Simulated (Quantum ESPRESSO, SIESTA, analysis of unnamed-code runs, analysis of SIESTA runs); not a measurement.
# Se_As in AlAs (F-43m): levels and formation energies (SIESTA), part 2 of 2

Question: at which Fermi levels does Se_As in AlAs (F-43m) change its charge? Model: a cell of 54 host atoms with 1 As taken out and 1 Se put in.

SIESTA 5.4.2; SIESTA numerical-orbital DFT, PBEsol, DZP basis, PseudoDojo 0.4.1 potentials converted to PSML; charged supercells in a uniform background, point-charge correction with alignment at far sites.

So far. Step 2 (Band edges): The gap at this level is 1.52 eV.

## (3) Relaxing each charge state (continued)

Level of this step: SIESTA numerical-orbital DFT, PBEsol, DZP basis, PseudoDojo 0.4.1 potentials converted to PSML; relaxation of all atoms of a defect supercell (SIESTA).

Step by step:

```csv
step,energy less that of the first step (eV),largest force (eV/Å)
0,0.0000,1.1052
1,-0.1282,0.7989
2,-0.2538,0.2614
3,-0.2742,0.1291
4,-0.2839,0.0643
5,-0.2867,0.0425
```

The atoms that moved most (Å):

| atom | dx | dy | dz | length |
| --- | --- | --- | --- | --- |
| Al45 | -0.074 | 0.070 | 0.034 | 0.107 |
| Al29 | 0.022 | 0.072 | -0.047 | 0.088 |
| Al27 | -0.056 | -0.045 | -0.037 | 0.081 |
| Al33 | 0.032 | -0.038 | 0.036 | 0.062 |
| As34 | 0.017 | 0.029 | 0.039 | 0.052 |
| As16 | -0.009 | -0.046 | -0.015 | 0.049 |
| As32 | -0.037 | 0.021 | 0.018 | 0.047 |
| As26 | 0.014 | -0.002 | 0.044 | 0.046 |

Neighbours of Se28 at the end:

```csv
atom,distance (Å)
Al29,2.563
Al33,2.568
Al45,2.572
Al27,2.578
As26,4.019
As24,4.022
As44,4.024
As40,4.029
As16,4.030
As34,4.030
As32,4.032
As10,4.032
As12,4.040
As22,4.044
As30,4.048
As46,4.051
```

Energies on the run's own zero. States near gap, by row:

| spin | k | band | energy (eV) | filled by count |
| --- | --- | --- | --- | --- |
| up | 0 | 240 | -5.913 | 1 |
| up | 0 | 241 | -5.911 | 1 |
| up | 0 | 242 | -5.528 | 1 |
| up | 0 | 243 | -5.527 | 1 |
| up | 0 | 244 | -3.545 | 1 |
| up | 0 | 245 | -3.349 | 0 |
| up | 0 | 246 | -3.346 | 0 |
| up | 0 | 247 | -3.242 | 0 |
| up | 0 | 248 | -3.064 | 0 |
| up | 1 | 240 | -6.035 | 1 |
| up | 1 | 241 | -5.922 | 1 |
| up | 1 | 242 | -5.83 | 1 |
| up | 1 | 243 | -5.649 | 1 |
| up | 1 | 244 | -3.713 | 1 |
| up | 1 | 245 | -3.071 | 0 |
| up | 1 | 246 | -2.953 | 0 |
| up | 1 | 247 | -2.845 | 0 |
| up | 1 | 248 | -2.735 | 0 |
| down | 0 | 239 | -6.058 | 1 |
| down | 0 | 240 | -5.907 | 1 |
| down | 0 | 241 | -5.906 | 1 |
| down | 0 | 242 | -5.523 | 1 |
| down | 0 | 243 | -5.522 | 1 |
| down | 0 | 244 | -3.448 | 0 |
| down | 0 | 245 | -3.279 | 0 |
| down | 0 | 246 | -3.276 | 0 |
| down | 0 | 247 | -3.184 | 0 |
| down | 1 | 239 | -6.068 | 1 |
| down | 1 | 240 | -6.029 | 1 |
| down | 1 | 241 | -5.916 | 1 |
| down | 1 | 242 | -5.824 | 1 |
| down | 1 | 243 | -5.644 | 1 |
| down | 1 | 244 | -3.629 | 0 |
| down | 1 | 245 | -3.001 | 0 |
| down | 1 | 246 | -2.892 | 0 |
| down | 1 | 247 | -2.792 | 0 |

The states that were run, at 2×2×2 shifted by half a step, on 1 MPI rank of Arm Neoverse V1, shared host:

```csv
charge,moment (μB),outcome,structures computed,largest displacement of a host atom from its site (Å),lowest empty less highest filled level (eV)
+1,0,converged,6,0.12,1.86
−1,0,converged,6,0.13,0.17
0,1,converged,6,0.12,-0.08
```

At charge 0 filled and empty levels, counted over both spins and all k-points, touch or overlap: the last carrier shares a level or a band, or the held moment keeps an electron of one spin above an empty level of the other.

Against the host's sites the lattice moves most at charge −1 (0.13 Å); the smallest move among the states is 0.12 Å.

## (4) Corrections and levels

A charged cell interacts with its images and the background. The point-charge term, screened by the static dielectric constant, takes that out, and the potential far from the defect is aligned with the host's. Chemical potentials: Al (fcc), As (grey arsenic (A7)) and Se (trigonal (grey) selenium), run alike.

By state, in eV; the first energy still holds the atoms taken out or put in:

```
charge  moment (μB)  energy over the host, electrons at the valence top  point-charge term  potential shift at far sites  its spread  correction
    −1            0                                            -410.463              0.153                         0.082       0.019       0.072
     0            1                                            -412.260              0.000                             -           -       0.000
    +1            0                                            -414.036              0.153                         0.005       0.011       0.158
```

Potentials at atomic sites for charge −1, some of the atoms; distances and the model charge refer to the site on which the defect was built:

```csv
atom,distance from that site (Å),potential less the host's (eV),point-charge model (eV)
Al29,2.549,-0.183,0.155
As40,4.022,-0.059,0.009
As26,4.035,-0.056,0.009
As32,4.047,-0.056,0.008
Al31,4.726,0.017,-0.023
Al35,4.734,0.017,-0.023
As38,5.700,0.015,-0.052
Al7,6.202,0.047,-0.043
As48,6.968,0.008,-0.052
As36,6.973,0.008,-0.052
Al1,7.397,0.052,-0.063
```

Over the charge states the far sites scatter by a standard deviation of up to 0.02 eV about the model once its mean shift is taken off, which is the uncertainty of the alignment.

Limit set by the element alone; other compounds of these elements are not counted. Chemical potentials from the elements' reference states: Al 0.00 eV, As -1.01 eV, Se 0.00 eV. Formation energies (Al-rich), with the Fermi level at the valence top and at the conduction bottom (gap 1.52 eV):

```csv
charge,at valence top (eV),at conduction bottom (eV),correction included (eV)
+1,-2.18,-0.67,0.16
0,-0.57,-0.57,0.00
−1,1.30,-0.21,0.07
```

(Fermi level (eV), lowest formation energy (eV)): (0.00, -2.18), (0.14, -2.05), (0.28, -1.91), (0.41, -1.77), (0.55, -1.63), (0.69, -1.49), (0.83, -1.36), (0.97, -1.22), (1.10, -1.08), (1.24, -0.94), (1.38, -0.80), (1.52, -0.67)

Limit set by the element alone; other compounds of these elements are not counted. Chemical potentials from the elements' reference states: As 0.00 eV, Al -1.01 eV, Se 0.00 eV. Formation energies (As-rich), with the Fermi level at the valence top and at the conduction bottom (gap 1.52 eV):

| charge | at valence top (eV) | at conduction bottom (eV) | correction included (eV) |
| --- | --- | --- | --- |
| +1 | -1.18 | 0.34 | 0.16 |
| 0 | 0.44 | 0.44 | 0.00 |
| −1 | 2.31 | 0.79 | 0.07 |

Fermi level (eV), lowest formation energy (eV) and a bar from the least value:
```
     0.00      -1.18 
     0.14      -1.04 ###
     0.28      -0.90 #####
     0.41      -0.76 ########
     0.55      -0.62 ###########
     0.69      -0.49 ##############
     0.83      -0.35 ################
     0.97      -0.21 ###################
     1.10      -0.07 ######################
     1.24       0.07 #########################
     1.38       0.20 ###########################
     1.52       0.34 ##############################
```

So at this level: (+1/0) at 1.62 eV (1.78 without the correction) and (0/−1) at 1.87 eV (1.80 without the correction), in a gap of 1.52 eV. (+1/0) and (0/−1) lie outside the gap, so the charge beyond is not the lowest at any Fermi level in the gap, within the error of the correction. At charge 0, 23 % of the majority spin lies within 4 Å of the centre, against 15 % for an even spread, which points to a carrier spread as in a band; the levels next to it are then no levels of a bound state.

The charge transition levels (eV, zero at the valence-band top of the host):

|  | conduction bottom | valence top |
| --- | --- | --- |
| Se_As | 1.52 | 0.00 |

```
        level  energy (eV)
Se_As  (+1/0)         1.62
Se_As  (0/−1)         1.87
```

## (5) Outcome

```json
{
 "gap of the host (SIESTA, PBEsol)": "1.52 eV",
 "level (plus 1/0), SIESTA, PBEsol, DZP, 2×2×2": "1.62 eV above the valence top, near a band edge before or after the correction"
}
```

What this shows: At the level trusted most (SIESTA, PBEsol, DZP, 2×2×2) no transition falls inside the gap of 1.52 eV: charge +1 is lowest across it. Of the charges placed (−1, 0 and +1), +1 is the lowest from 0.02 eV above the valence top to 0.02 eV below the conduction bottom, a gap of 1.52 eV. (+1/0) and (0/−1) reach a band edge before or after the correction; the carrier may then sit in a band, where the point-charge correction doesn't apply and the value depends on how these k-points fill the band, which is not corrected here. Only the charges −1, 0 and +1 were placed; others may be stable too. Compounds of Se with the host's elements are not counted; they lower the chemical potential of the dopant and raise these formation energies. What this leaves open: PBEsol makes the gap too small and tends to spread out bound carriers.

[Logs are printed without paths, hosts, clocks, repeated set-up lines and the standing remarks that a program may print on its own settings, such as how far it seeks lower states.]

[Hosts, paths, dates, database ids (printed as entryN), source tags and the programs' standing remarks are cut or masked in the printed files.]

[For some hosts the program warned that the k-mesh of the response run may be too coarse for force constants and the static dielectric constant; such warnings are not shown here.]

[Charge tables in the logs are Mulliken or Hirshfeld populations, whose sizes and signs can differ; where basis functions stand at a vacancy, SIESTA counts their charge against the missing atom's valence.]

[In relaxation paths of CP2K, step 0 can be the structure after the first move, since the trajectory file begins there, and the last row can be the final structure solved once more.]

[This study's Quantum ESPRESSO runs used version 7.5.]
